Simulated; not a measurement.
**The hydrogen on a lattice site H_O in CaO (Fm-3m) at charge +2**

How does the lattice of CaO (Fm-3m) respond to H_O at charge +2, and which states lie at the filling edge? The model is a cell of 54 host atoms with 1 O taken out and 1 H put in.

Program: an electronic-structure code. Level of theory: plane-wave PAW DFT, r2SCAN; relaxation and single points of a defect supercell at fixed charge in a uniform background. Results are calculated unless marked as measured.

### Step 1. Set-up

The cell holds 54 atoms: 27 Ca, 26 O and 1 H. Its edges and angles: a = 10.173 Å, b = 10.173 Å, c = 10.173 Å, α = 60.0°, β = 60.0°, γ = 60.0°. It derives from CaO (space group Fm-3m). Nearest the centre at fractional (0.500, 0.500, 0.500): H28 at 0.00 Å, Ca51 at 2.40 Å, Ca47 at 2.40 Å, Ca35 at 2.40 Å, Ca45 at 2.40 Å, Ca29 at 2.40 Å, Ca33 at 2.40 Å, O22 at 3.39 Å. The cell carries charge +2.

Known beforehand: the electronic dielectric constant, 3.85, and the static one, 16.67, computed on the host (DFPT, PBEsol, on the r2SCAN cell), and a cell off the functional's own equilibrium shifts the ionic part.

The cell's shortest repeat is 10.2 Å.

The run is spin-polarised, with the moment locked to 1 μB.

### Step 2. Relaxing the atoms, r2SCAN

Each atom starts 0.05 Å or so off its site in a random direction: a symmetric start keeps its symmetry, and would miss off-centre moves and Jahn–Teller distortions. Forces are taken at one point at (¼, ¼, ¼). The cell holds 2 electrons fewer than the neutral one, with a uniform background that keeps it neutral on the whole. The electron count is odd, so at least one spin is unpaired; this run locks the moment at 1 μB.

qp2_M1.relax/input.yaml reads:

```yaml
crystal:
  lattice:
    - [0.0, 7.19307716, 7.19307716]
    - [7.19307716, 0.0, 7.19307716]
    - [7.19307716, 7.19307716, 0.0]
  atoms:
    - { symbol: Ca, position: [0.0, 0.0, 0.0] }
    - { symbol: O, position: [0.16666667, 0.16666667, 0.16666667] }
    - { symbol: Ca, position: [0.0, 0.0, 0.33333333] }
    - { symbol: O, position: [0.16666667, 0.16666667, 0.5] }
    - { symbol: Ca, position: [0.0, 0.0, 0.66666667] }
    - { symbol: O, position: [0.16666667, 0.16666667, 0.83333333] }
    - { symbol: Ca, position: [0.0, 0.33333333, 0.0] }
    - { symbol: O, position: [0.16666667, 0.5, 0.16666667] }
    - { symbol: Ca, position: [0.0, 0.33333333, 0.33333333] }
    - { symbol: O, position: [0.16666667, 0.5, 0.5] }
    - { symbol: Ca, position: [0.0, 0.33333333, 0.66666667] }
    - { symbol: O, position: [0.16666667, 0.5, 0.83333333] }
    - { symbol: Ca, position: [0.0, 0.66666667, 0.0] }
    - { symbol: O, position: [0.16666667, 0.83333333, 0.16666667] }
    - { symbol: Ca, position: [0.0, 0.66666667, 0.33333333] }
    - { symbol: O, position: [0.16666667, 0.83333333, 0.5] }
    - { symbol: Ca, position: [0.0, 0.66666667, 0.66666667] }
    - { symbol: O, position: [0.16666667, 0.83333333, 0.83333333] }
    - { symbol: Ca, position: [0.33333333, 0.0, 0.0] }
    - { symbol: O, position: [0.5, 0.16666667, 0.16666667] }
    - { symbol: Ca, position: [0.33333333, 0.0, 0.33333333] }
    - { symbol: O, position: [0.5, 0.16666667, 0.5] }
    - { symbol: Ca, position: [0.33333333, 0.0, 0.66666667] }
    - { symbol: O, position: [0.5, 0.16666667, 0.83333333] }
    - { symbol: Ca, position: [0.33333333, 0.33333333, 0.0] }
    - { symbol: O, position: [0.5, 0.5, 0.16666667] }
    - { symbol: Ca, position: [0.33333333, 0.33333333, 0.33333333] }
    - { symbol: H, position: [0.5, 0.5, 0.5] }
    - { symbol: Ca, position: [0.33333333, 0.33333333, 0.66666667] }
    - { symbol: O, position: [0.5, 0.5, 0.83333333] }
    - { symbol: Ca, position: [0.33333333, 0.66666667, 0.0] }
    - { symbol: O, position: [0.5, 0.83333333, 0.16666667] }
    - { symbol: Ca, position: [0.33333333, 0.66666667, 0.33333333] }
    - { symbol: O, position: [0.5, 0.83333333, 0.5] }
    - { symbol: Ca, position: [0.33333333, 0.66666667, 0.66666667] }
    - { symbol: O, position: [0.5, 0.83333333, 0.83333333] }
    - { symbol: Ca, position: [0.66666667, 0.0, 0.0] }
    - { symbol: O, position: [0.83333333, 0.16666667, 0.16666667] }
    - { symbol: Ca, position: [0.66666667, 0.0, 0.33333333] }
    - { symbol: O, position: [0.83333333, 0.16666667, 0.5] }
    - { symbol: Ca, position: [0.66666667, 0.0, 0.66666667] }
    - { symbol: O, position: [0.83333333, 0.16666667, 0.83333333] }
    - { symbol: Ca, position: [0.66666667, 0.33333333, 0.0] }
    - { symbol: O, position: [0.83333333, 0.5, 0.16666667] }
    - { symbol: Ca, position: [0.66666667, 0.33333333, 0.33333333] }
    - { symbol: O, position: [0.83333333, 0.5, 0.5] }
    - { symbol: Ca, position: [0.66666667, 0.33333333, 0.66666667] }
    - { symbol: O, position: [0.83333333, 0.5, 0.83333333] }
    - { symbol: Ca, position: [0.66666667, 0.66666667, 0.0] }
    - { symbol: O, position: [0.83333333, 0.83333333, 0.16666667] }
    - { symbol: Ca, position: [0.66666667, 0.66666667, 0.33333333] }
    - { symbol: O, position: [0.83333333, 0.83333333, 0.5] }
    - { symbol: Ca, position: [0.66666667, 0.66666667, 0.66666667] }
    - { symbol: O, position: [0.83333333, 0.83333333, 0.83333333] }
  host:
    repeats: [3, 3, 3]
    atoms:
      - { symbol: Ca, position: [0.0, 0.0, 0.0] }
      - { symbol: O, position: [0.5, 0.5, 0.5] }
total_charge: 2
basis:
  ecutwfc: 500
  xc_grid: 2
hamiltonian:
  xc: r2scan
  pseudopotentials: { kind: paw, paw: { folder: soft_1 } }
kpoints:
  mp_grid: { grid: [1, 1, 1], shift: [0.25, 0.25, 0.25] }
magnetization:
  spin_polarized: true
  initial_magnetization: 1
  spin_locking: { lock_magnetization: hard }
scf:
  occupations: { method: fixed }
  max_iter: 100
output:
  forces: true
  charged_corrections:
    epsilon: 3.85
    static_epsilon: 16.67
    defect_position: [0.5, 0.5, 0.5]
relax:
  f_tol: 0.02
  max_steps: 80
  random_displacement: { amplitude: 0.05, seed: 1967 }
checkpoint:
  write: "../qp2_M1.relax.run"
  compress: false
  write_wavefunctions: true
  write_every: 100000
```

The run is started by

```bash
$ dft run input.yaml --threads 4 --pin off --max-ram 15073MiB --backend cpu --events-out ev --progress --plain --runs-dir out
```

Numbers of over 12 decimals in the logs are rounded to 6 here.

Output:

```text
[... repeated set-up lines and file paths are left out, and long positions are rounded to six places ...]
Warning: This run holds its total moment fixed (magnetization.spin_locking.lock_magnetization: hard) and mixes its density by anderson or broyden (scf.mixing.algorithm, typed or taken by auto). [...]
Engine: dft, aarch64-unknown-linux-gnu
Pseudopotentials: kind: paw
Pseudopotential: Ca, paw, valence charge 10, recommended cutoff 500 eV (meta_gga), soft_1/Ca.paw
Pseudopotential: O, paw, valence charge 6, recommended cutoff 500 eV (meta_gga), soft_1/O.paw
Pseudopotential: H, paw, valence charge 1, recommended cutoff 500 eV (meta_gga), soft_1/H.paw
Functional definition: r2SCAN
  parameter k0 = 0.174
  parameter k1 = 0.065
  parameter a1 = 4.9479
  exchange = r2scan_x(k0 = k0, k1 = k1, a1 = a1)
  correlation = r2scan_c
Crystal: 54 atoms, lattice volume = 744.345 Å³
Basis set: ecut = 500 eV, 18883 PW (Γ), exchange–correlation on 150×150×150 points (8 copies of the dense FFT grid, shifted against one another)
Bands: 267, of which v1, the nominal top of the filled ones, is band 213 counted from 1 (212 counted from 0)
Symmetry: 1 space group operations
k-points: 1
Non-local potential: Ca, projectors of the file, l = 0: 3, l = 1: 2, l = 2: 2
Non-local potential: O, projectors of the file, l = 0: 2, l = 1: 2, l = 2: 1
Non-local potential: H, projectors of the file, l = 0: 2, l = 1: 1
PAW form: soft (Blöchl's): semilocal exchange-correlation on the pseudo side does not see the compensation charge
PAW frozen core: Ca, regenerated for the run's functional (the file was generated under x = pbe(κ = 0.804, μ = 0.219515), c = pbe(β = 0.066725))
PAW frozen core: O, regenerated for the run's functional (the file was generated under x = pbe(κ = 0.804, μ = 0.219515), c = pbe(β = 0.066725))
PAW one-centre angular grid: Ca, 302 points (default); XC on 160 Gauss nodes
PAW one-centre angular grid: O, 302 points (default); XC on 160 Gauss nodes
PAW one-centre angular grid: H, 302 points (default); XC on 160 Gauss nodes
Initial density: superposition of atomic densities (chi_scale 0.1, normalization cell, long waves kept (reshape's long-wave potential 0.32 eV rms))
Starting moments: Σ|m| = 1 μB on 54 of 54 sites
Initial wavefunctions: pseudopotential atomic-orbital guess
Functional: x = r2scan, c = r2scan; τ floored in thin density (d = 2e-4 eV/Å³)
SCF iter   1: F=—  HF=-64107.813162 eV  |F-HF|=—  |Δ(HF+E_count)|=         —  Δρ=4.58e-2 (↑4.31e-2 ↓4.58e-2)  dr2=5.53e1  dr2_τ=3.13e-1  dr2_m=5.98e-2  M=1.000 μB ∫|m|=1.053 μB  β_m=1.20  ethr=3.10e-3  ⟨swp⟩=9.0  Hψ=2255  notcnv=0  defer=100
preconditioner: auto → Resta (q_TF=auto, 2.485 Å⁻¹)  ε∞=3.0  [insulator: Δε(μ)=0.036 eV  Ē_g=18.333 eV  n_scr=180 (ndim 8)  ℏωp=26.2 eV  f_vac=0.000  ε∞_Penn≈3.0]
spin=Collinear: Resta preconditioning applied to the charge; magnetization (m = ρ↑ − ρ↓) channel mixes plain (no charge-response kernel on spin).
SCF iter   2: F=—  HF=-64101.067439 eV  |F-HF|=—  |Δ(HF+E_count)|=    6.75e0  Δρ=2.00e-2 (↑2.00e-2 ↓1.99e-2)  dr2=1.28e1  dr2_τ=2.17e-1  dr2_m=2.68e-3  M=1.000 μB ∫|m|=1.185 μB  β_m=1.20  ethr=3.10e-3  ⟨swp⟩=4.5  Hψ=1024  notcnv=0  defer=103  κ⁻¹=1.0e0(r=1)
SCF iter   3: F=—  HF=-64100.298346 eV  |F-HF|=—  |Δ(HF+E_count)|=   7.69e-1  Δρ=1.26e-2 (↑1.25e-2 ↓1.26e-2)  dr2=5.30e0  dr2_τ=5.21e-2  dr2_m=7.82e-4  M=1.000 μB ∫|m|=1.216 μB  β_m=1.20  ethr=3.01e-3  ⟨swp⟩=3.0  Hψ=948  notcnv=0  defer=96  κ⁻¹=4.2e-2(r=2)
SCF iter   4: F=—  HF=-64101.343789 eV  |F-HF|=—  |Δ(HF+E_count)|=    1.05e0  Δρ=4.91e-3 (↑4.79e-3 ↓4.91e-3)  dr2=5.78e-1  dr2_τ=1.04e-2  dr2_m=2.89e-3  M=1.000 μB ∫|m|=1.251 μB  β_m=1.20  ethr=1.25e-3  ⟨swp⟩=4.0  Hψ=1016  notcnv=0  defer=104  κ⁻¹=7.9e-3(r=3)
SCF iter   5: F=—  HF=-64101.506945 eV  |F-HF|=—  |Δ(HF+E_count)|=   1.63e-1  Δρ=3.08e-3 (↑3.08e-3 ↓3.08e-3)  dr2=1.57e-1  dr2_τ=4.40e-3  dr2_m=7.00e-4  M=1.000 μB ∫|m|=1.251 μB  β_m=1.20  ethr=1.36e-4  ⟨swp⟩=2.0  Hψ=600  notcnv=0  defer=104  κ⁻¹=2.2e-3(r=4)
SCF iter   6: F=—  HF=-64101.546047 eV  |F-HF|=—  |Δ(HF+E_count)|=   3.91e-2  Δρ=1.50e-3 (↑1.45e-3 ↓1.50e-3)  dr2=3.82e-2  dr2_τ=9.38e-4  dr2_m=1.87e-4  M=1.000 μB ∫|m|=1.253 μB  β_m=1.20  ethr=3.69e-5  ⟨swp⟩=2.5  Hψ=601  notcnv=0  defer=104  κ⁻¹=5.8e-4(r=5)
SCF iter   7: F=—  HF=-64101.557318 eV  |F-HF|=—  |Δ(HF+E_count)|=   1.13e-2  Δρ=9.32e-4 (↑4.16e-4 ↓9.32e-4)  dr2=9.16e-3  dr2_τ=3.13e-4  dr2_m=1.37e-3  M=1.000 μB ∫|m|=1.254 μB  β_m=1.20  ethr=9.00e-6  ⟨swp⟩=4.0  Hψ=614  notcnv=0  defer=105  κ⁻¹=2.1e-4(r=6)
SCF iter   8: F=—  HF=-64101.559936 eV  |F-HF|=—  |Δ(HF+E_count)|=   2.62e-3  Δρ=2.54e-4 (↑2.47e-4 ↓2.54e-4)  dr2=8.75e-4  dr2_τ=4.51e-5  dr2_m=5.67e-6  M=1.000 μB ∫|m|=1.253 μB  β_m=1.20  ethr=2.16e-6  ⟨swp⟩=2.0  Hψ=675  notcnv=0  defer=105  κ⁻¹=3.1e-5(r=7)
SCF iter   9: F=—  HF=-64101.560579 eV  |F-HF|=—  |Δ(HF+E_count)|=   6.43e-4  Δρ=1.94e-4 (↑1.64e-4 ↓1.94e-4)  dr2=4.02e-4  dr2_τ=2.19e-5  dr2_m=1.70e-5  M=1.000 μB ∫|m|=1.253 μB  β_m=1.20  ethr=2.06e-7  ⟨swp⟩=2.0  Hψ=595  notcnv=0  defer=105  κ⁻¹=5.3e-6(r=8)
SCF iter  10: F=—  HF=-64101.560858 eV  |F-HF|=—  |Δ(HF+E_count)|=   2.79e-4  Δρ=1.16e-4 (↑1.05e-4 ↓1.16e-4)  dr2=1.36e-4  dr2_τ=8.36e-6  dr2_m=4.54e-6  M=1.000 μB ∫|m|=1.253 μB  β_m=1.20  ethr=9.46e-8  ⟨swp⟩=2.0  Hψ=621  notcnv=0  defer=105  κ⁻¹=1.3e-5(r=8)
SCF iter  11: F=—  HF=-64101.561022 eV  |F-HF|=—  |Δ(HF+E_count)|=   1.63e-4  Δρ=3.67e-5 (↑2.98e-5 ↓3.67e-5)  dr2=1.45e-5  dr2_τ=5.83e-7  dr2_m=7.21e-7  M=1.000 μB ∫|m|=1.252 μB  β_m=1.20  ethr=3.20e-8  ⟨swp⟩=2.0  Hψ=863  notcnv=0  defer=105  κ⁻¹=3.9e-6(r=8)
SCF iter  12: F=—  HF=-64101.561029 eV  |F-HF|=—  |Δ(HF+E_count)|=   7.47e-6  Δρ=1.64e-5 (↑1.36e-5 ↓1.64e-5)  dr2=3.27e-6  dr2_τ=5.15e-8  dr2_m=7.58e-8  M=1.000 μB ∫|m|=1.252 μB  β_m=1.20  ethr=2.35e-9  ⟨swp⟩=3.0  Hψ=1130  notcnv=0  κ⁻¹=1.4e-5(r=8)
SCF iter  13: F=-64101.561030 eV  HF=-64101.561030 eV  |F-HF|=3.00e-7  |Δ(HF+E_count)|=   5.86e-7  Δρ=1.06e-5 (↑8.17e-6 ↓1.06e-5)  dr2=1.30e-6  dr2_τ=1.36e-8  dr2_m=1.97e-8  M=1.000 μB ∫|m|=1.252 μB  ethr=7.70e-10  ⟨swp⟩=2.5  Hψ=969  notcnv=0
SCF 1 converged in 13 iterations: F = -64101.561030 eV  dr2 = 1.30e-6
  greatest PAW one-centre occupation: 0.995 electrons in one spin orbital (limit 2), on the Ca atom at site 26 (counted from 0), in its partial waves of l = 0
relax step   1: F+E_penalty+E_count = -64101.56102999 eV  Δ(F+E_penalty+E_count) = +0.000e0 eV  max|allowed force component| = 1.863e0 eV/Å  Δτ_max = 0.0000 Å  (13 SCF iters, dr2 threshold 1.00e-5 eV, accepted)
[... the SCF cycles and remarks between the steps are left out from here to the last step ...]
[...]
SCF iter   9: F=—  HF=-64102.672855 eV  |F-HF|=—  |Δ(HF+E_count)|=   9.17e-6  Δρ=2.73e-5 (↑1.93e-5 ↓2.73e-5)  dr2=7.51e-6  dr2_τ=6.50e-8  dr2_m=2.29e-7  M=1.000 μB ∫|m|=1.252 μB  β_m=1.20  ethr=4.03e-9  ⟨swp⟩=3.0  Hψ=903  notcnv=0  defer=96  κ⁻¹=1.3e-4(r=8)
SCF iter  10: F=—  HF=-64102.672857 eV  |F-HF|=—  |Δ(HF+E_count)|=   1.75e-6  Δρ=1.64e-5 (↑1.24e-5 ↓1.64e-5)  dr2=2.67e-6  dr2_τ=3.18e-8  dr2_m=1.21e-7  M=1.000 μB ∫|m|=1.253 μB  β_m=1.20  ethr=1.77e-9  ⟨swp⟩=2.5  Hψ=893  notcnv=0  defer=96  κ⁻¹=1.1e-3(r=8)
SCF iter  11: F=—  HF=-64102.672858 eV  |F-HF|=—  |Δ(HF+E_count)|=   6.82e-7  Δρ=6.46e-6 (↑6.46e-6 ↓4.76e-6)  dr2=3.97e-7  dr2_τ=1.18e-8  dr2_m=6.01e-8  M=1.000 μB ∫|m|=1.253 μB  β_m=1.20  ethr=6.29e-10  ⟨swp⟩=2.0  Hψ=619  notcnv=0  defer=96  κ⁻¹=3.0e-3(r=8)
SCF iter  12: F=—  HF=-64102.672858 eV  |F-HF|=—  |Δ(HF+E_count)|=   3.12e-7  Δρ=1.99e-6 (↑1.61e-6 ↓1.99e-6)  dr2=6.98e-8  dr2_τ=1.16e-9  dr2_m=4.55e-9  M=1.000 μB ∫|m|=1.253 μB  β_m=1.20  ethr=2.35e-11  ⟨swp⟩=2.0  Hψ=1740  notcnv=0  κ⁻¹=4.9e-3(r=8)
SCF iter  13: F=—  HF=-64102.672858 eV  |F-HF|=—  |Δ(HF+E_count)|=   3.47e-8  Δρ=1.52e-6 (↑1.10e-6 ↓1.52e-6)  dr2=2.20e-8  dr2_τ=4.17e-10  dr2_m=7.60e-10  M=1.000 μB ∫|m|=1.253 μB  β_m=1.20  ethr=1.64e-11  ⟨swp⟩=3.5  Hψ=1316  notcnv=0  κ⁻¹=3.0e-4(r=8)
SCF iter  14: F=—  HF=-64102.672858 eV  |F-HF|=—  |Δ(HF+E_count)|=   5.33e-9  Δρ=7.26e-7 (↑7.26e-7 ↓6.31e-7)  dr2=8.13e-9  dr2_τ=1.63e-10  dr2_m=6.30e-10  M=1.000 μB ∫|m|=1.253 μB  β_m=1.20  ethr=5.18e-12  ⟨swp⟩=3.0  Hψ=1120  notcnv=0  κ⁻¹=2.2e-4(r=8)
SCF iter  15: F=-64102.672858 eV  HF=-64102.672858 eV  |F-HF|=7.28e-10  |Δ(HF+E_count)|=   3.41e-9  Δρ=3.54e-7 (↑3.41e-7 ↓3.54e-7)  dr2=1.76e-9  dr2_τ=3.75e-11  dr2_m=2.77e-11  M=1.000 μB ∫|m|=1.253 μB  ethr=1.91e-12  ⟨swp⟩=2.5  Hψ=957  notcnv=0
SCF 5 converged in 15 iterations: F = -64102.672858 eV  dr2 = 1.76e-9
relax step   5: F+E_penalty+E_count = -64102.67285817 eV  Δ(F+E_penalty+E_count) = -1.801e-5 eV  max|allowed force component| = 1.277e-2 eV/Å  Δτ_max = 0.0026 Å  (15 SCF iters, accepted)
NSCF: frozen V_eff on 1 k-points
the band table was solved once a step of the walk had ended and its energy, with any forces and stress, was formed, with the checks that follow a solve (2438 applications of the Hamiltonian). They found nothing against the state; [...]
iter 1 solved again at ethr=1.00e-12 eV; its pass at ethr=3.10e-3 eV (dr2=1.78e-9 eV) is discarded
SCF iter   1: F=—  HF=-64102.672858 eV  |F-HF|=—  |Δ(HF+E_count)|=         —  Δρ=3.54e-7 (↑3.40e-7 ↓3.54e-7)  dr2=1.75e-9  dr2_τ=3.75e-11  dr2_m=2.70e-11  M=1.000 μB ∫|m|=1.253 μB  β_m=1.20  ethr=1.00e-12  ⟨swp⟩=2.0  Hψ=1906  notcnv=0
SCF iter   2: F=-64102.672858 eV  HF=-64102.672858 eV  |F-HF|=4.51e-10  |Δ(HF+E_count)|=  3.20e-10  Δρ=2.63e-7 (↑2.55e-7 ↓2.63e-7)  dr2=1.06e-9  dr2_τ=1.66e-11  dr2_m=3.94e-12  M=1.000 μB ∫|m|=1.253 μB  ethr=1.00e-12  ⟨swp⟩=1.0  Hψ=542  notcnv=0
SCF 6 converged in 2 iterations: F = -64102.672858 eV  dr2 = 1.06e-9
NSCF: frozen V_eff on 1 k-points
the band table was solved once a step of the walk had ended and its energy, with any forces and stress, was formed, with the checks that follow a solve (1744 applications of the Hamiltonian). They found nothing against the state; [...]
SCF converged after 2 iterations
Stability not checked: this state was not tested for a lower state beside it, because the mixer in use, unlike msr1, does not test its closes by its own steps (another_mixer; see scf.mixing.algorithm and scf.lower_state_search)
Magnetization: 1.0000 μB (213.0000 up, 212.0000 down)
Absolute magnetization: 1.2547 μB (∫|ρ↑−ρ↓|, with the PAW one-centre terms)
Spin contamination: 0.0019 ħ² per cell (⟨S²⟩ above its minimum at these occupations)
Per-site moments (μB) at R_I (Å): [(-0.000848696, 0.989432), (0.061454, 0.987335), (-0.00117901, 0.988783), [... 51 left out ...]
Free energy (F): -64102.672858 eV
Harris-Foulkes:  -64102.672858 eV  (|F-HF|=4.51e-10)
Internal energy: -64102.672858 eV  (E = F + TS)
E sigma→0 (E₀):  -64102.672858 eV
Fermi energy:    7.241035 (↑ 7.201046, ↓ 7.241035) eV
--- Per-component energies (eV) ---
  E_band       = -3087.393957
  E_kinetic    = 11336.350514
  E_local      = -24131.198131  (includes V_loc(G=0)·N_el)
  E_nonlocal   = 3760.604034
  E_hartree    = 8052.127553
  E_xc         = -5323.174934
  E_vxc        = -7578.520250  (∫ρ·V_xc dr)
  E_paw        = -27799.301830  (= ΣΔE_a)
  E_vpaw       = -3044.333824  (= ΣTr[D̂ρ^β])
  E_aug_tail   = 0.006823  (compensation charges beyond the density's cutoff)
  E_vtau       = 465.441781  (kinetic-family band-sum trace: ∫τ·v_τ [+ j·A + Jᵃ·Aᵃ] dr)
  E_ewald      = -29991.298448
  E_core_change = -6.788439  (= ΣΔE_core)
  E_smearing   = -0.000000  (= −TS)
  E_closure    = -0.000000  (closes the sum)
  E_deformation_potential = 38.456561  (in the stress; not in F)
  Σ components = -64102.672858   (vs F -64102.672858, Δ=0.00e0)
--- Forces (eV/Å), atoms counted from 1 ---
  atom   1  Ca     0.00004055    -0.00012279     0.00019993
  atom   2  O     -0.00158363     0.00543640     0.00067321
  [... 9 atoms left out ...]
  atom  12  O      0.01361626    -0.00006078    -0.00117894
  [... 15 atoms left out ...]
  atom  28  H      0.00107761    -0.00070967     0.00094560
  atom  29  Ca    -0.00101258    -0.00301993    -0.00224183
  atom  30  O      0.00861769     0.00557213     0.00087001
  [... 1 atom left out ...]
  atom  32  O      0.00137460    -0.00416846    -0.00557191
  atom  33  Ca     0.01122807    -0.00749924    -0.00199578
  [... 1 atom left out ...]
  atom  35  Ca     0.00744693    -0.01050118     0.00079965
  [... 9 atoms left out ...]
  atom  45  Ca    -0.00188628     0.00998132    -0.00043316
  [... 1 atom left out ...]
  atom  47  Ca    -0.01023233     0.00617485     0.00512392
  [... 3 atoms left out ...]
  atom  51  Ca    -0.00072908     0.00326586     0.00118155
  [... 3 atoms left out ...]
  max |Σ_I F_I| component: 4.57e-2 eV/Å
--- Charged-cell corrections in eV (Makov–Payne, q = +2.000 e, ε = 16.670) ---
  F (periodic)     = -64102.672858  (uncorrected; the corrections below are reported, never added to it)
  E_corr1          = +0.550589  (monopole, q²α_M/2εL)
  F Makov-Payne    = -64102.122269  (F + E_corr1; no measured alignment; for a localised charge, not one spread in a band: unchecked)
  no potential alignment in this run, which stands beside a crystal: run the host's input off dft write-host-input, and read the two finished runs by dft place-levels (neither reads a slab, a wire or a sheet, whose cell leaves a vacuum)
--- Band table (eV) ---
  k-point 0 ↑: bands = ["-31.7153", "-31.6923", "-31.6887", "-31.6844", [... 259 left out ...] "15.7641", "15.7743", "15.8393", "15.8425"]
  k-point 0 ↓: bands = ["-31.7168", "-31.6941", "-31.6900", "-31.6856", [... 259 left out ...] "15.7702", "15.7763", "15.8453", "15.8458"]
--- Relaxed structure (5 steps of the walk, 5 accepted, 0 SCFs on fresh bases) ---
  F+E_penalty+E_count = -64102.67285817 eV   max|allowed force component| = 1.277e-2 eV/Å
  atoms:
    - { symbol: Ca, position: [-0.000388, 0.000479, 0.000111] }
    - { symbol: O, position: [0.166091, 0.167260, 0.166332] }
    [... 9 atoms left out ...]
    - { symbol: O, position: [0.168830, 0.500279, 0.830879] }
    [... 15 atoms left out ...]
    - { symbol: H, position: [0.499656, 0.500370, 0.500125] }
    - { symbol: Ca, position: [0.326223, 0.327024, 0.673418] }
    - { symbol: O, position: [0.499639, 0.500519, 0.830749] }
    [... 1 atom left out ...]
    - { symbol: O, position: [0.499780, 0.831520, 0.169155] }
    - { symbol: Ca, position: [0.326380, 0.673568, 0.326885] }
    [... 1 atom left out ...]
    - { symbol: Ca, position: [0.326528, 0.673732, 0.673302] }
    [... 9 atoms left out ...]
    - { symbol: Ca, position: [0.672744, 0.327155, 0.326876] }
    [... 1 atom left out ...]
    - { symbol: Ca, position: [0.672830, 0.327320, 0.673382] }
    [... 3 atoms left out ...]
    - { symbol: Ca, position: [0.672979, 0.673958, 0.326820] }
    [... 3 atoms left out ...]
```

Run time: 4.5 min. Hardware: 4 threads of Arm Neoverse V1, shared host; peak memory 3.1 GiB; 18 min of CPU time.

(Part 1 of 2 ends here.)

[Logs are printed without paths, hosts, clocks, repeated set-up lines and the standing remarks that a program may print on its own settings, such as how far it seeks lower states.]

[Hosts, paths, dates, database ids (printed as entryN), source tags and the programs' standing remarks are cut or masked in the printed files.]

[A defect's name tells the site on which it was built; relaxed atoms can leave that site.]

[For some hosts the program warned that the k-mesh of the response run may be too coarse for force constants and the static dielectric constant; such warnings are not shown here.]
